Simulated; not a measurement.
# H_i (bond centre, by O) in NbPO5 (P4/nmm), charge +1, part 2 of 2

Wanted: the geometry of H_i (bond centre, by O) at charge +1 in NbPO5 (P4/nmm), and the states that it brings. We take a cell of 56 host atoms with 1 H put in.

Plane-wave PAW DFT, PBEsol; relaxation and single points of a defect supercell at fixed charge in a uniform background.

So far: The starting structure; Relaxation, PBEsol.

## (3) Single point

Level of this step: plane-wave PAW DFT, PBEsol; single point of a charged defect supercell on the structure relaxed with PBEsol.

Defect states can disperse in a cell of this size, so the energy is taken again at a 2×2×2 shifted mesh, on the relaxed structure. This run also reports how far each state near the gap is spread.

The sampling is now a 2×2×2 shifted mesh.

File qp1.point/input.yaml:

```yaml
crystal:
  checkpoint: "../qp1.relax_smeared.run"
  host: checkpoint
total_charge: 1
basis:
  ecutwfc: 340
  xc_grid: 2
hamiltonian:
  xc: pbesol
kpoints:
  mp_grid: { grid: [2, 2, 2], shift: [0.5, 0.5, 0.5] }
scf:
  occupations: { method: fermi_dirac, width: 0.01 }
  max_iter: 60
output:
  forces: true
  eigenvalues: true
  charged_corrections:
    epsilon: [4.22, 4.22, 4.06]
    static_epsilon: [14.19, 14.19, 7.81]
    defect_position: [0.25, 0.25, 0.494039]
  eigenstates: { localisation: true }
  populations: true
  band_densities: [{ bands: [v1, v1] }, { bands: [c1, c1] }]
  write_density: true
  write_potential: true
  volumetric_format: npy
  elf: true
checkpoint:
  read: "../qp1.relax_smeared.run"
  write: "../qp1.point.run"
  compress: false
  write_wavefunctions: false
  write_every: 100000
```

The run is started by

```console
$ dft run input.yaml --threads 4 --pin off --max-ram 7536MiB --backend cpu --events-out ev --progress --plain --runs-dir out
```

Numbers of over 12 decimals in the logs are rounded to 6 here.

Output:

```text
[...]
crystal.checkpoint: the structure is that of <dir>, a `relax` run, at its step 44: its result, under pbesol at a charge of 1 e; 57 atoms read, 0 with a starting moment; crystal.structure_sha256 for this input is
[...]
Crystal: 57 atoms, lattice volume = 677.447 Å³
Basis set: ecut = 340 eV, 9617 PW (Γ), exchange–correlation on 120×120×100 points (8 copies of the dense FFT grid, shifted against one another)
Bands: 249, of which v1, the nominal top of the filled ones, is band 192 counted from 1 (191 counted from 0)
Symmetry: 1 space group operations
[...]
k-points: 4 of 8 (time reversal used)
[...]
Stability of the state it starts from, as read at its close in the unpolarized treatment: not read negative (Ritz values of 1 − χ₀K, real part plus size of imaginary part, from 1.1 to 1.2, by its mixing steps under no symmetry)
[...]
iter 1 solved again at ethr=2.67e-5 eV; its pass at ethr=3.10e-3 eV (dr2=1.02e-1 eV) is discarded
[...]
SCF iter   9: F=-64375.374976 eV  HF=-64375.374976 eV  |F-HF|=1.26e-8  |Δ(HF+E_count)|=   1.36e-7  Δρ=3.34e-6  dr2=8.22e-8  ethr=2.60e-11  ⟨swp⟩=14.5  Hψ=7178  notcnv=0
SCF 1 converged in 9 iterations: F = -64375.374976 eV  dr2 = 8.22e-8
[...]
SCF converged after 9 iterations
Free energy (F): -64375.374976 eV
[...]
Internal energy: -64375.374976 eV  (E = F + TS)
E sigma→0 (E₀):  -64375.374976 eV
Fermi energy:    7.075145 eV
[...]
--- Forces (eV/Å), atoms counted from 1 ---
  atom   1  Nb     0.34776675     0.30551866     0.47744244
  atom   2  Nb     0.55353374    -0.06005136     0.41797683
  atom   3  Nb    -0.32409906    -0.50456644    -0.18220103
  [... 5 atoms left out ...]
  atom   9  O      0.00197145    -0.01013833     0.02666153
  [... 1 atom left out ...]
  atom  11  O     -0.03010707     0.11441254     0.03430348
  [... 1 atom left out ...]
  atom  13  O      0.29632157     0.42337770     0.03385374
  [... 3 atoms left out ...]
  atom  17  O      0.06213563    -0.01215318     0.01943838
  [... 1 atom left out ...]
  atom  19  O     -0.01175593    -0.01518126     0.01704018
  [... 11 atoms left out ...]
  atom  31  Nb    -0.25101775    -0.39201054    -0.08998760
  [... 9 atoms left out ...]
  atom  41  O      0.29956281     0.43213894     0.27833884
  [... 14 atoms left out ...]
  atom  56  O     -0.07724350    -0.06186999    -0.00587884
  atom  57  H     -0.03684147    -0.05094583    -0.05587801
  max |Σ_I F_I| component: 1.73e-4 eV/Å
[...]
F Makov-Payne    = n/a  (the rows are of the electrons' constant alone; dft place-levels tells what screens the charge)
[...]
--- Band table (eV) ---
[...]
[... further k-points left out ...]
--- Löwdin populations: 57 sites ---
  site symbol       q [e]
     0     Nb     11.4227
     1     Nb     11.4207
     2     Nb     11.3591
  [... 5 atoms left out ...]
     8      O      6.6368
  [... 1 atom left out ...]
    10      O      6.6830
  [... 1 atom left out ...]
    12      O      6.4813
  [... 3 atoms left out ...]
    16      O      6.6732
  [... 1 atom left out ...]
    18      O      6.6485
  [... 11 atoms left out ...]
    30     Nb     11.3961
  [... 9 atoms left out ...]
    40      O      6.6086
  [... 14 atoms left out ...]
    55      O      6.7169
    56      H      0.6145
  spilling = 0.010528 (of n_electrons = 384.000000)
--- Band densities, each state counted as filled ---
  window                                       electrons  max residual (eV)  cut levels
  bands: [v1, v1]                               2.000000             2.4e-9           0
  bands: [c1, c1]                               2.000000             3.3e-4           0
```

Run time: 42 s. Hardware: 4 threads of Arm Neoverse V2, shared host; peak memory 2.5 GiB; 2.8 min of CPU time.

Under PBEsol at a 2×2×2 shifted mesh the largest force component on this structure is 0.61 eV/Å, so it isn't at rest in these settings.

States next to the filling edge at the first k-point, on the run's own zero (eigenstates.tsv). The participation number counts the atoms that a state is spread over, of 57; bands count from 0.

```tsv
spin	band	energy (eV)	occupation	participation	largest share on	share
both	186	5.281	2.00	26.6	O52	0.07
both	187	5.320	2.00	32.9	O42	0.06
both	188	5.381	2.00	26.2	O48	0.07
both	189	5.404	2.00	28.8	O26	0.06
both	190	5.453	2.00	31.0	O28	0.05
both	191	5.503	2.00	25.7	O28	0.07
both	192	8.636	0.00	4.0	Nb3	0.47
both	193	8.755	0.00	4.4	Nb3	0.44
both	194	8.972	0.00	7.8	Nb31	0.25
both	195	9.049	0.00	6.7	Nb3	0.28
both	196	9.142	0.00	6.6	Nb30	0.29
```

Under PBEsol at the first k-point of a 2×2×2 shifted mesh, the highest filled state is spread over 26 of 57 atoms, and the lowest empty one, 3.13 eV above it, is spread over 4 of 57 atoms.

Valence electrons by atom (Löwdin), nearest atoms first, with the excess over far atoms of the same element, which can also hold differences between inequivalent host sites (the log counts sites from 0):

```tsv
atom	distance from the centre (Å)	electrons	excess
O41	0.93	6.609	-0.020
Nb3	1.05	11.359	-0.062
H57	1.68	0.615	-
O19	2.27	6.649	0.020
O11	2.28	6.683	0.054
O9	2.28	6.637	0.008
O17	2.28	6.673	0.044
O13	3.12	6.481	-0.147
```

Smooth density of the highest filled band in the ac plane at fractional y = 0.250, through the centre, with atoms of Nb and O and H within 0.45 Å of it.

Values in units of 1e-2 Å⁻³, 12 rows by 16 columns, each cell a mean:
```
0.0 0.0 0.0 0.0 0.0 0.0 0.0 0.0 0.0 0.0 0.5 2.7 3.6 2.4 0.2 0.0
0.0 0.0 0.0 0.0 0.0 0.0 0.0 0.0 0.0 0.0 0.6 4.8 6.7 3.4 0.3 0.0
0.0 0.0 0.0 0.0 0.0 0.0 0.0 0.0 0.0 0.0 0.1 0.2 0.1 0.2 0.0 0.0
0.0 0.0 0.0 0.0 0.0 0.0 0.0 0.0 0.0 0.0 0.0 0.0 0.0 0.0 0.1 0.0
0.0 0.0 0.1 0.2 0.0 0.0 0.0 0.0 0.0 0.0 0.1 0.2 0.1 0.0 0.0 0.0
0.0 0.0 0.0 0.0 0.0 0.0 0.0 0.0 0.0 0.0 0.0 0.1 0.1 0.1 0.0 0.0
0.0 0.0 0.0 0.0 0.0 0.0 0.0 0.0 0.0 0.0 0.4 2.5 3.3 2.1 0.2 0.0
0.0 0.0 0.0 0.0 0.0 0.0 0.0 0.0 0.0 0.0 0.4 3.3 5.3 2.8 0.2 0.0
0.0 0.0 0.0 0.0 0.0 0.0 0.0 0.0 0.0 0.0 0.0 0.1 0.1 0.1 0.0 0.0
0.0 0.0 0.0 0.0 0.0 0.0 0.0 0.0 0.0 0.0 0.0 0.0 0.0 0.0 0.0 0.0
0.0 0.0 0.1 0.4 0.3 0.1 0.0 0.0 0.0 0.0 0.0 0.2 0.1 0.1 0.0 0.0
0.0 0.0 0.0 0.0 0.0 0.0 0.0 0.0 0.0 0.0 0.0 0.1 0.1 0.1 0.0 0.0
```
Columns run along a (9.1 Å), rows up along c (8.1 Å). Atoms in or near the plane, at fractional coordinates: Nb at (0.75, 0.11), Nb at (0.26, 0.37), O at (0.24, 0.11), O at (0.76, 0.40), Nb at (0.75, 0.61), Nb at (0.25, 0.89), O at (0.20, 0.60), O at (0.76, 0.89), H at (0.10, 0.60).

Smooth density of the lowest empty band in the ac plane at fractional y = 0.250, through the centre, with atoms of Nb and O and H within 0.45 Å of it.

Values in Å⁻³, 12 rows by 16 columns, each cell a mean:
```
0.00 0.00 0.03 0.06 0.09 0.07 0.01 0.00 0.00 0.00 0.00 0.00 0.00 0.00 0.00 0.00
0.00 0.00 0.02 0.09 0.07 0.05 0.00 0.00 0.00 0.00 0.00 0.00 0.00 0.00 0.00 0.00
0.00 0.00 0.02 0.07 0.02 0.02 0.00 0.00 0.00 0.00 0.00 0.00 0.00 0.00 0.00 0.00
0.00 0.00 0.01 0.03 0.02 0.00 0.00 0.00 0.00 0.00 0.00 0.00 0.00 0.00 0.00 0.00
0.00 0.01 0.02 0.06 0.02 0.00 0.00 0.00 0.00 0.00 0.01 0.01 0.01 0.01 0.00 0.00
0.00 0.00 0.01 0.02 0.04 0.07 0.02 0.00 0.00 0.00 0.00 0.00 0.00 0.00 0.00 0.00
0.00 0.00 0.07 0.25 0.25 0.39 0.07 0.01 0.00 0.00 0.00 0.00 0.00 0.00 0.00 0.00
0.00 0.00 0.06 0.34 0.28 0.17 0.01 0.00 0.00 0.00 0.00 0.00 0.00 0.00 0.00 0.00
0.00 0.01 0.15 0.49 0.17 0.20 0.03 0.00 0.00 0.00 0.00 0.00 0.00 0.00 0.00 0.00
0.00 0.00 0.02 0.03 0.02 0.03 0.01 0.00 0.00 0.00 0.00 0.00 0.00 0.00 0.00 0.00
0.00 0.00 0.00 0.01 0.03 0.00 0.00 0.00 0.00 0.00 0.01 0.01 0.01 0.02 0.00 0.00
0.00 0.00 0.01 0.01 0.03 0.03 0.01 0.00 0.00 0.00 0.00 0.01 0.00 0.00 0.00 0.00
```
Columns run along a (9.1 Å), rows up along c (8.1 Å). Atoms in or near the plane, at fractional coordinates: Nb at (0.75, 0.11), Nb at (0.26, 0.37), O at (0.24, 0.11), O at (0.76, 0.40), Nb at (0.75, 0.61), Nb at (0.25, 0.89), O at (0.20, 0.60), O at (0.76, 0.89), H at (0.10, 0.60).

ELF in the ac plane at fractional y = 0.250, through the centre, with atoms of Nb and O and H within 0.45 Å of it. It is the smooth field of the valence electrons, not physical close to the nuclei.

Ten even steps from '0' (0.00) to '9' (0.85), each cell a mean:
```
00002677510000001577876200
00005867830000003797798400
00115845831100003797698300
00113888721100001699996200
00001477301000000257762000
00001111000000000012210000
00125664100000000157730010
01578998400000011388872111
03998689610000011584583111
03898589510000000596783000
01468986200000000256641000
00124543100000001345554100
00001577610000002688897300
00004877931100003896598400
00115844841100002698897300
00003888821100000379984100
00001366410000000023431000
00002343200000000023310000
00026999730000000279951000
00049868961000011486782010
00159857962000000584593000
00048988851000000487772000
00013444310000000134431000
```
Columns run along a (9.1 Å), rows up along c (8.1 Å). Atoms in or near the plane, at fractional coordinates: Nb at (0.75, 0.11), Nb at (0.26, 0.37), O at (0.24, 0.11), O at (0.76, 0.40), Nb at (0.75, 0.61), Nb at (0.25, 0.89), O at (0.20, 0.60), O at (0.76, 0.89), H at (0.10, 0.60).

## (4) Results

| Quantity | Value |
| --- | --- |
| charge | +1 |
| total moment | none, the run has no spin polarisation |
| energy gained in the first finished relaxation of this state as set up | 24.19 eV, from the start as set up |
| largest displacement from the places given at the start | 1.68 Å |
| neighbours of H57 | O 1.00, O 1.80, O 2.38, O 2.43, P 2.44, Nb 2.45 Å |
| highest filled state at the first k-point | spread over 26 of 57 atoms |
| lowest empty state at the first k-point | 3.13 eV above it, spread over 4 of 57 atoms |

At charge +1 the cell relaxes by 24.19 eV from its start (a figure that depends in part on that start) in its first finished relaxation; after the last one (PBEsol) atoms stand up to 1.68 Å from the places given at the start; at the first k-point the highest filled state is spread over 26 of 57 atoms and the lowest empty one lies 3.13 eV above it. The energy fell by 24.188 eV from the randomly displaced start; against the sites as typed, H57 ends farthest off, by 1.68 Å, once the mean shift is taken out. H57 ends 1.68 Å from where it was put, so the defect's name tells the start alone. Atoms in the farther half of the cell moved by 0.10 Å (median): the host may distort by itself, the coarse k-points may move its atoms, or the cell is too small for the defect's strain, so these moves and energies may not be those of an isolated defect. What this leaves open: the images are only 8.1 Å apart; PBEsol makes the gap too small and tends to spread out bound carriers; force components of up to 0.61 eV/Å remain in a run at the final settings.

[Logs are printed without paths, hosts, clocks, repeated set-up lines and the standing remarks that a program may print on its own settings, such as how far it seeks lower states.]

[Hosts, paths, dates, database ids (printed as entryN), source tags and the programs' standing remarks are cut or masked in the printed files.]

[A defect's name tells the site on which it was built; relaxed atoms can leave that site.]

[For some hosts the program warned that the k-mesh of the response run may be too coarse for force constants and the static dielectric constant; such warnings are not shown here.]
